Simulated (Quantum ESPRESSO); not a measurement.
# Angle-resolved view of monolayer HfNCl, strain -1 %, part 3 of 3

Aim: the bands that angle-resolved photoemission would see on monolayer HfNCl, strain -1 %, and the vacuum level. Spin–orbit coupling is left out of the bands unless a step names it.

Quantum ESPRESSO 7.5; DFT, PBEsol, plane waves, ultrasoft GBRV pseudopotentials, scalar-relativistic.

So far, gap on the k-mesh (eV): step 2 (relaxing the atoms) 2.36.

### Step 5. Bands by layer

The bands are solved at chosen points on the fixed potential, and their plane-wave coefficients give each state's share by layer.

bands.in

```
&control
  calculation = 'bands'
  prefix = 'pes'
  outdir = './tmp'
  pseudo_dir = './pp'
  verbosity = 'high'
/
&system
  ibrav = 0
  nat = 6
  ntyp = 3
  ecutwfc = 40.0
  ecutrho = 200.0
  occupations = 'smearing'
  nbnd = 32
  smearing = 'fd'
  degauss = 0.00147
/
&electrons
  conv_thr = 3.6e-08
  mixing_beta = 0.3
  electron_maxstep = 120
  mixing_mode = 'local-TF'
  diago_full_acc = .true.
/
ATOMIC_SPECIES
Cl 35.4500 cl_pbesol_v1.4.uspp.F.UPF
Hf 178.4900 hf_pbesol_v1.uspp.F.UPF
N 14.0070 n_pbesol_v1.2.uspp.F.UPF
CELL_PARAMETERS angstrom
 3.528940980 0.000000000 0.000000000
 -1.764470490 3.056151110 0.000000000
 0.000000000 0.000000000 21.205205220
ATOMIC_POSITIONS crystal
Cl 0.333333330 0.666666670 0.645799360
Hf 0.666666670 0.333333330 0.561388550
N 0.000000000 0.000000000 0.540165530
N 0.666666670 0.333333330 0.459834470
Hf 0.000000000 0.000000000 0.438611450
Cl 0.333333330 0.666666670 0.354200640
K_POINTS crystal
48
 0.33333333 0.33333333 0.00000000 1
 0.31666667 0.31666667 0.00000000 1
 0.30000000 0.30000000 0.00000000 1
 0.28333333 0.28333333 0.00000000 1
 0.26666667 0.26666667 0.00000000 1
 0.25000000 0.25000000 0.00000000 1
 ! [... 40 more points ...]
 0.36666667 0.26666667 0.00000000 1
 0.35000000 0.30000000 0.00000000 1
```

On the command line:

```
$ OMP_NUM_THREADS=1 mpirun -n 4 pw.x -nk 4 -in bands.in > bands.out
```

The program printed:

```text
[banner, memory and clock lines left out]
Program PWSCF v.7.5 starts

          URL

     Atomic positions and unit cell read from directory:
     ./tmp/pes.save/

     Message from routine setup:
     using ibrav=0 with symmetry is DISCOURAGED, use correct ibrav instead

     G-vector sticks info

     bravais-lattice index     =            0
     lattice parameter (alat)  =       6.6687  a.u.
     unit-cell volume          =    1543.3282 (a.u.)^3
     number of atoms/cell      =            6
     number of atomic types    =            3
     number of electrons       =        48.00
     number of Kohn-Sham states=           32
     kinetic-energy cutoff     =      40.0000  Ry
     charge density cutoff     =     200.0000  Ry
     Exchange-correlation= SLA  PW   PSX  PSC
                           (   1   4  10   8   0   0   0)

     celldm(1)=   6.668732  celldm(2)=   0.000000  celldm(3)=   0.000000
     celldm(4)=   0.000000  celldm(5)=   0.000000  celldm(6)=   0.000000

     crystal axes: (cart. coord. in units of alat)
               a(1) = (   1.000000   0.000000   0.000000 )
               a(2) = (  -0.500000   0.866025   0.000000 )
               a(3) = (   0.000000   0.000000   6.008943 )

     reciprocal axes: (cart. coord. in units 2 pi/alat)
               b(1) = (  1.000000  0.577351 -0.000000 )
               b(2) = (  0.000000  1.154701  0.000000 )
               b(3) = (  0.000000 -0.000000  0.166419 )

     PseudoPot. # 1 for Cl read from file:
     ./pp/cl_pbesol_v1.4.uspp.F.UPF
     Pseudo is Ultrasoft + core correction, Zval =  7.0
     Generated by new atomic code, or converted to UPF format
     Using radial grid of  909 points,  6 beta functions with:
                l(1) =   0
                l(2) =   0
                l(3) =   1
                l(4) =   1
                l(5) =   2
                l(6) =   2
     Q(r) pseudized with  8 coefficients,  rinner =    1.300   1.300   1.300
                                                       1.300   1.300

     PseudoPot. # 2 for Hf read from file:
     ./pp/hf_pbesol_v1.uspp.F.UPF
     Pseudo is Ultrasoft + core correction, Zval = 12.0
     Generated by new atomic code, or converted to UPF format
     Using radial grid of  921 points,  8 beta functions with:
                l(1) =   0
                l(2) =   0
                l(3) =   0
                l(4) =   1
[...]
l(8) =   3
     Q(r) pseudized with  6 coefficients,  rinner =    1.200   1.200   1.200
                                                       1.200   1.200   1.200
                                                       1.200

     PseudoPot. # 3 for N  read from file:
     ./pp/n_pbesol_v1.2.uspp.F.UPF
     Pseudo is Ultrasoft + core correction, Zval =  5.0
     Generated by new atomic code, or converted to UPF format
     Using radial grid of  729 points,  4 beta functions with:
                l(1) =   0
                l(2) =   0
                l(3) =   1
                l(4) =   1
     Q(r) pseudized with  8 coefficients,  rinner =    0.900   0.900   0.900

     atomic species   valence    mass     pseudopotential
     Cl                7.00    35.45000     Cl( 1.00)
     Hf               12.00   178.49000     Hf( 1.00)
     N                 5.00    14.00700     N ( 1.00)

     12 Sym. Ops., with inversion, found ( 6 have fractional translation)

                                    s                        frac. trans.

      isym =  1     identity

 cryst.   s( 1) = (     1          0          0      )
                  (     0          1          0      )
                  (     0          0          1      )

 cart.    s( 1) = (  1.0000000 -0.0000000  0.0000000 )
                  (  0.0000000  1.0000000  0.0000000 )
                  (  0.0000000  0.0000000  1.0000000 )

      isym =  2     180 deg rotation - cart. axis [1,0,0]

 cryst.   s( 2) = (     1          0          0      )    f =(  0.3333333 )
                  (    -1         -1          0      )       ( -0.3333333 )
                  (     0          0         -1      )       (  0.0000000 )

 cart.    s( 2) = (  1.0000000 -0.0000000  0.0000000 )    f =(  0.5000000 )
                  (  0.0000000 -1.0000000  0.0000000 )       ( -0.2886750 )
                  (  0.0000000  0.0000000 -1.0000000 )       (  0.0000000 )

      isym =  3     120 deg rotation - cryst. axis [0,0,1]

 cryst.   s( 3) = (     0          1          0      )
                  (    -1         -1          0      )
                  (     0          0          1      )

 cart.    s( 3) = ( -0.5000000 -0.8660258  0.0000000 )
                  (  0.8660250 -0.5000000  0.0000000 )
                  (  0.0000000  0.0000000  1.0000000 )

      isym =  4     120 deg rotation - cryst. axis [0,0,-1]

 cryst.   s( 4) = (    -1         -1          0      )
                  (     1          0          0      )
                  (     0          0          1      )

 cart.    s( 4) = ( -0.5000000  0.8660258  0.0000000 )
[...]
isym =  5     180 deg rotation - cryst. axis [0,1,0]

 cryst.   s( 5) = (    -1         -1          0      )    f =(  0.3333333 )
                  (     0          1          0      )       ( -0.3333333 )
                  (     0          0         -1      )       (  0.0000000 )

[...]
6        Cl     tau(   6) = (  -0.0000000   0.5773500   2.1283715  )

   Crystallographic axes

     site n.     atom                  positions (cryst. coord.)
         1        Cl     tau(   1) = (  0.3333333  0.6666667  0.6457994  )
         2        Hf     tau(   2) = (  0.6666667  0.3333333  0.5613885  )
         3        N      tau(   3) = (  0.0000000  0.0000000  0.5401655  )
         4        N      tau(   4) = (  0.6666667  0.3333333  0.4598345  )
         5        Hf     tau(   5) = (  0.0000000  0.0000000  0.4386115  )
         6        Cl     tau(   6) = (  0.3333333  0.6666667  0.3542006  )

     number of k points=    48  Fermi-Dirac smearing, width (Ry)=  0.0015
                       cart. coord. in units 2pi/alat
        k(    1) = (   0.3333333   0.5773505   0.0000000), wk =   0.0416667
        k(    2) = (   0.3166667   0.5484830   0.0000000), wk =   0.0416667
        k(    3) = (   0.3000000   0.5196155   0.0000000), wk =   0.0416667
        k(    4) = (   0.2833333   0.4907480   0.0000000), wk =   0.0416667
        k(    5) = (   0.2666667   0.4618804   0.0000000), wk =   0.0416667
        k(    6) = (   0.2500000   0.4330129   0.0000000), wk =   0.0416667
        k(    7) = (   0.2333333   0.4041454   0.0000000), wk =   0.0416667
        k(    8) = (   0.2166667   0.3752779   0.0000000), wk =   0.0416667
        k(    9) = (   0.2000000   0.3464103   0.0000000), wk =   0.0416667
        k(   10) = (   0.1833333   0.3175428   0.0000000), wk =   0.0416667
[...]
cryst. coord.
[...]
k(   44) = (   0.4166667   0.1666667   0.0000000), wk =   0.0416667
        k(   45) = (   0.4000000   0.2000000   0.0000000), wk =   0.0416667
        k(   46) = (   0.3833333   0.2333333   0.0000000), wk =   0.0416667
        k(   47) = (   0.3666667   0.2666667   0.0000000), wk =   0.0416667
        k(   48) = (   0.3500000   0.3000000   0.0000000), wk =   0.0416667

     Dense  grid:    73315 G-vectors     FFT dimensions: (  30,  30, 192)

     Smooth grid:    52967 G-vectors     FFT dimensions: (  27,  27, 162)

     Dynamical RAM for                 wfc:       3.22 MB

     Dynamical RAM for     wfc (w. buffer):       3.22 MB

     Dynamical RAM for           str. fact:       3.36 MB

     Dynamical RAM for           local pot:       0.00 MB

     Dynamical RAM for          nlocal pot:      10.46 MB

     Dynamical RAM for                qrad:       8.18 MB

     Dynamical RAM for          rho,v,vnew:       7.31 MB

     Dynamical RAM for           G-vectors:       4.60 MB

     Dynamical RAM for          h,s,v(r/c):       0.19 MB

     Dynamical RAM for          <psi|beta>:       0.05 MB

     Dynamical RAM for                 psi:       6.44 MB

     Dynamical RAM for                hpsi:       6.44 MB

     Dynamical RAM for                spsi:       6.44 MB

     Dynamical RAM for      wfcinit/wfcrot:       6.46 MB

     Dynamical RAM for           addusdens:     107.11 MB

     Check: negative core charge=   -0.000016

     The potential is recalculated from file :
     ./tmp/pes.save/charge-density

     negative rho (up, down):  2.497E-01 0.000E+00
     Starting wfcs are   42 randomized atomic wfcs

     Band Structure Calculation
     Davidson diagonalization with overlap

     Computing kpt #:     1  of    12 on this pool

     Computing kpt #:     2  of    12 on this pool

     Computing kpt #:     3  of    12 on this pool

     Computing kpt #:     4  of    12 on this pool

     Computing kpt #:     5  of    12 on this pool

     Computing kpt #:     6  of    12 on this pool

     Computing kpt #:     7  of    12 on this pool

     Computing kpt #:     8  of    12 on this pool

     Computing kpt #:     9  of    12 on this pool

     Computing kpt #:    10  of    12 on this pool

     Computing kpt #:    11  of    12 on this pool

     Computing kpt #:    12  of    12 on this pool

     ethr =  7.50E-11,  avg # of iterations = 58.0

     End of band structure calculation

          k = 0.3333 0.5774 0.0000 (  6585 PWs)   bands (ev):

   -60.7140 -60.7140 -29.7266 -29.7266 -29.6183 -29.5011 -29.4148 -29.4148
   -14.2611 -14.2582 -12.2959 -12.2959  -4.5809  -4.5809  -3.7914  -3.7011
    -3.7011  -3.1319  -3.1110  -2.2663  -2.2663  -1.3360  -1.3360  -0.1335
     2.4000   3.5877   5.4447   5.4447   6.0629   6.3632   7.1220   7.1220

          k = 0.3167 0.5485 0.0000 (  6601 PWs)   bands (ev):

   -60.7147 -60.7134 -29.7302 -29.7255 -29.6149 -29.4989 -29.4212 -29.4085
   -14.2634 -14.2609 -12.3414 -12.2584  -4.6812  -4.4834  -3.8461  -3.7211
    -3.5972  -3.1551  -3.1254  -2.3268  -2.1655  -1.4434  -1.2305  -0.1429
     2.4212   3.6096   5.4297   5.4542   6.0369   6.3431   7.0418   7.1910

          k = 0.3000 0.5196 0.0000 (  6583 PWs)   bands (ev):

   -60.7156 -60.7129 -29.7355 -29.7246 -29.6059 -29.4926 -29.4279 -29.4018
   -14.2709 -14.2692 -12.3967 -12.2281  -4.7549  -4.4162  -3.9273  -3.6629
[...]
k = 0.2833 0.4907 0.0000 (  6579 PWs)   bands (ev):

[...]
k = 0.2667 0.4619 0.0000 (  6585 PWs)   bands (ev):

[...]
k = 0.2500 0.4330 0.0000 (  6593 PWs)   bands (ev):

[...]
k = 0.2333 0.4041 0.0000 (  6585 PWs)   bands (ev):

[...]
k = 0.2167 0.3753 0.0000 (  6603 PWs)   bands (ev):

[...]
k = 0.2000 0.3464 0.0000 (  6605 PWs)   bands (ev):

[...]
k = 0.1833 0.3175 0.0000 (  6581 PWs)   bands (ev):

[...]
k = 0.4167 0.4330 0.0000 (  6606 PWs)   bands (ev):

[...]
k = 0.4000 0.4619 0.0000 (  6602 PWs)   bands (ev):

[...]
k = 0.3833 0.4907 0.0000 (  6602 PWs)   bands (ev):

[...]
k = 0.3667 0.5196 0.0000 (  6588 PWs)   bands (ev):

[...]
2.4786   3.6717   5.4191   5.4449   5.9748   6.2992   6.8997   7.2617

          k = 0.3500 0.5485 0.0000 (  6595 PWs)   bands (ev):

   -60.7147 -60.7134 -29.7292 -29.7272 -29.6144 -29.4990 -29.4205 -29.4091
   -14.2631 -14.2607 -12.3387 -12.2604  -4.7044  -4.4603  -3.8003  -3.7945
    -3.5702  -3.1489  -3.1246  -2.3388  -2.1589  -1.4553  -1.2184  -0.1425
     2.4201   3.6091   5.4314   5.4526   6.0387   6.3454   7.0258   7.1997

     XML data file, pseudopotentials, collected wavefunctions

                                        0.00s GPU  (     787 calls)
```

Run time: 78 s. Hardware: 4 MPI ranks of Intel Xeon at 2.70GHz, shared host.

A(k,E), total over k along the path and E. Zero: valence-band maximum.

Values in eV⁻¹, 12 rows by 16 columns, each cell a mean:
```
1.9 2.1 2.0 1.5 1.9 3.4 3.2 3.4 3.0 1.6 1.9 2.2 2.2 2.5 2.3 1.9
0.3 0.9 1.3 2.0 2.2 2.0 2.3 2.0 2.0 2.5 2.4 2.4 1.8 1.3 0.9 0.3
0.8 0.8 0.8 0.4 0.8 1.4 1.7 1.6 1.0 0.3 0.1 0.2 0.7 0.9 0.7 0.8
0.9 0.3 0.1 0.0 0.1 0.1 0.1 0.1 0.1 0.1 0.0 0.0 0.0 0.1 0.4 0.9
0.1 0.1 0.0 0.0 0.1 0.1 0.1 0.1 0.1 0.1 0.0 0.0 0.1 0.1 0.1 0.1
0.9 0.8 0.4 0.6 0.9 0.9 1.0 1.0 0.9 0.7 0.4 0.3 0.4 0.5 0.9 0.9
1.5 1.3 1.7 1.3 1.1 1.9 3.2 2.5 1.2 1.3 1.8 2.4 2.3 2.0 1.2 1.4
2.3 2.6 2.7 3.1 3.3 2.8 1.4 2.1 3.4 3.1 3.2 2.7 2.1 2.3 2.5 2.3
2.5 2.8 2.4 2.8 2.6 2.2 2.3 2.3 2.2 2.9 2.3 2.3 3.0 3.0 3.0 2.6
3.2 2.8 3.2 2.9 2.9 3.3 3.4 3.3 3.1 2.5 2.7 2.7 2.6 2.6 2.7 3.1
1.0 1.0 0.9 0.8 0.7 0.2 0.1 0.2 0.5 0.9 1.0 0.9 0.7 0.9 1.0 1.0
0.1 0.1 0.1 0.0 0.0 0.0 0.0 0.0 0.0 0.0 0.1 0.2 0.4 0.2 0.1 0.1
```
Columns: k along the path (Å⁻¹) from 0 to 2.81; rows upwards: E (eV) from -6.62 to 5.67.

A(k,E), top over k along the path and E. Zero: valence-band maximum.

Ten even steps from '0' (0.01 eV⁻¹) to '9' (2.45 eV⁻¹), each cell a mean:
```
333210002433333431123333334333
000122221245554211111111111000
000011111111110111112111110000
000000112232223322210000000000
000000000001110000000000000000
000000000000000000000000000000
000000000000000000000000000000
000000000000000000000000000000
000000000000000000000000000000
000000000000000000000000000000
000000011111111111000000000000
000000000000000000011111111000
211112223469997432221111110012
012344444541014665542111112210
221112224212221232235665542122
543333344320002333322233455545
566655531124442112332222334455
123332222233333222345544433431
332221111100000111100000000023
000000000000000000001100011100
000000000000000000000001000000
000000000000000000000000000000
```
Columns: k along the path (Å⁻¹) from 0 to 2.81; rows upwards: E (eV) from -6.62 to 5.67.

A(k,E), middle over k along the path and E. Zero: valence-band maximum.

Ten even steps from '_' (0.02 eV⁻¹) to '@' (2.94 eV⁻¹), each cell a mean:
```
======--::..____::==::______..----..::--======----==++++====
______::--====--::::++**++****--::::::::::::--------::______
______::------==--::....::::..::------==**++======--::______
::----....------++++****++******++++++--::--==--..__..----::
..____--::________....::--::..__________________::--..____..
::----..____________________________________________::----::
....____________________________________________________....
____________________________________________________________
____________________________________________________________
____________________________________________________________
======::......::::::::::::::::::::::....__........::--======
__....----::..______________________..::==########**==--..__
**++====++++==--::::::------::::::::--++++--------::....==**
..--++++++++++==----::______..--========::........::==++==::
++--::..__........................::::..::----::----------++
..............::====--......--====--::--==++++****==::::....
========--========++**%%%%%%##****++++==::::::::::--==----==
::------==--==++++**##@@@@@@%%++====------::::....::::----::
--------====------::..______..::------..________________::--
______________________________________::--::..__..::::::____
____________________________________________..::..__________
____________________________________________________________
```
Columns: k along the path (Å⁻¹) from 0 to 2.81; rows upwards: E (eV) from -6.62 to 5.67.

Peaks of A(k,E) at the labelled points: for each region the eleven nearest the zero at most, each over 6 % of that point's highest, and the highest may be left out; weight and spread sum the levels within three half widths or 0.3 eV, so near peaks share levels. Peaks of the spectral function, the first 40 of 91 rows:

```csv
point,weight on,E (eV),A (1/eV),weight near the peak,rms spread of levels (eV)
K,total,-4.62,8.099,2,0
K,total,-3.74,9.994,3,0.043
K,total,-3.16,8.142,2,0.01
K,total,-2.3,8.125,2,0
K,total,-1.38,8.015,2,0
K,total,-0.18,3.994,1,0
K,total,2.36,4.015,1,0
K,total,3.56,3.974,1,0
K,total,5.4,7.996,2,0
K,top,-4.62,2.604,0.644,0
K,top,-3.74,3.803,0.966,0.022
K,top,-3.16,3.574,0.889,0.01
K,top,-2.3,1.695,0.413,0
K,top,-1.38,1.432,0.356,0
K,top,2.36,0.457,0.113,0
K,top,3.56,0.618,0.155,0
K,top,5.4,2.306,0.578,0
K,middle,-4.62,2.89,0.713,0
K,middle,-3.82,3.891,1.069,0.034
K,middle,-3.16,0.995,0.222,0.01
K,middle,-2.3,4.734,1.175,0
K,middle,-1.38,5.151,1.288,0
K,middle,-0.18,3.568,0.899,0
K,middle,2.36,3.102,0.774,0
K,middle,3.56,2.738,0.69,0
K,middle,5.4,3.383,0.845,0
Γ,total,-4.04,9.068,3,0.075
Γ,total,-3.62,5.68,3,0.087
Γ,total,-3.44,8.83,3,0.087
Γ,total,-2.4,4.126,1,0
Γ,total,-1.32,14.36,4,0.027
Γ,total,0,4.063,1,0
Γ,total,3.48,8.067,2,0
Γ,total,3.92,4.393,1,0
Γ,total,4.66,8.628,3,0.094
Γ,total,4.84,5.475,3,0.094
Γ,total,5.16,4.559,1,0
Γ,top,-4.18,1.301,0.513,0.08
Γ,top,-4.04,1.3,0.513,0.08
Γ,top,-3.62,1.898,0.707,0.091
```

States with weight above 0.08 nearest the zero at K of the zone, within the window kept, -5.6 to 5.8 eV (levels that the program groups as degenerate share a row):

```csv
E (eV),"weight, total","weight, top","weight, middle"
-4.62,2.00,0.64,0.71
-3.83,1.00,0.06,0.88
-3.74,2.00,0.91,0.19
-3.17,1.00,0.45,0.10
-3.15,1.00,0.44,0.12
-2.30,2.00,0.41,1.18
-1.37,2.00,0.36,1.29
-0.17,1.00,0.05,0.90
2.36,1.00,0.11,0.77
3.55,1.00,0.15,0.69
```

States with weight above 0.08 nearest the zero at Γ of the zone, within the window kept, -5.6 to 5.8 eV (levels that the program groups as degenerate share a row):

```csv
E (eV),"weight, total","weight, top","weight, middle"
-4.19,1.00,0.26,0.47
-4.03,2.00,0.25,1.50
-3.62,1.00,0.41,0.18
-3.44,2.00,0.29,1.41
-2.39,1.00,0.33,0.34
-1.34,2.00,0.82,0.35
-1.29,2.00,0.87,0.27
0.00,1.00,0.19,0.62
3.49,2.00,0.46,1.08
3.92,1.00,0.19,0.62
```

States with weight above 0.08 nearest the zero at M of the zone, within the window kept, -5.6 to 5.8 eV (levels that the program groups as degenerate share a row):

```csv
E (eV),"weight, total","weight, top","weight, middle"
-3.69,1.00,0.34,0.33
-3.08,1.00,0.16,0.68
-2.79,1.00,0.41,0.19
-2.77,1.00,0.18,0.65
-2.42,1.00,0.48,0.03
-2.21,1.00,0.39,0.23
-1.38,1.00,0.19,0.62
-0.67,1.00,0.04,0.92
-0.56,1.00,0.15,0.69
3.59,1.00,0.12,0.76
```

### Step 6. Summary of results

* ionisation potential: 6.61 eV
* electron affinity (Kohn–Sham): 4.24 eV

What this shows: The valence top of monolayer HfNCl, strain -1 % lies 6.61 eV below the vacuum and the lowest empty level 4.24 eV. The gap on the path is indirect, from a point between K and Γ to K. The structure comes from a computed Materials Project entry, not from a measurement. The strain counts from the parent's lattice, not from this functional's own. Spin–orbit coupling is left out, which matters for the heavy atoms here. The affinity uses the Kohn–Sham gap, which is too small, so the true affinity is lower and the true ionisation potential usually higher.

[Logs are printed without paths, hosts, clocks, repeated set-up lines and the standing remarks that a program may print on its own settings, such as how far it seeks lower states.]

[Hosts, paths, dates, database ids (printed as entryN), source tags and the programs' standing remarks are cut or masked in the printed files.]

[Maps of the electrostatic potential energy from the unnamed code leave out the sawtooth potential of an applied field or a dipole correction, so their vacuum need not be flat; work functions include it.]
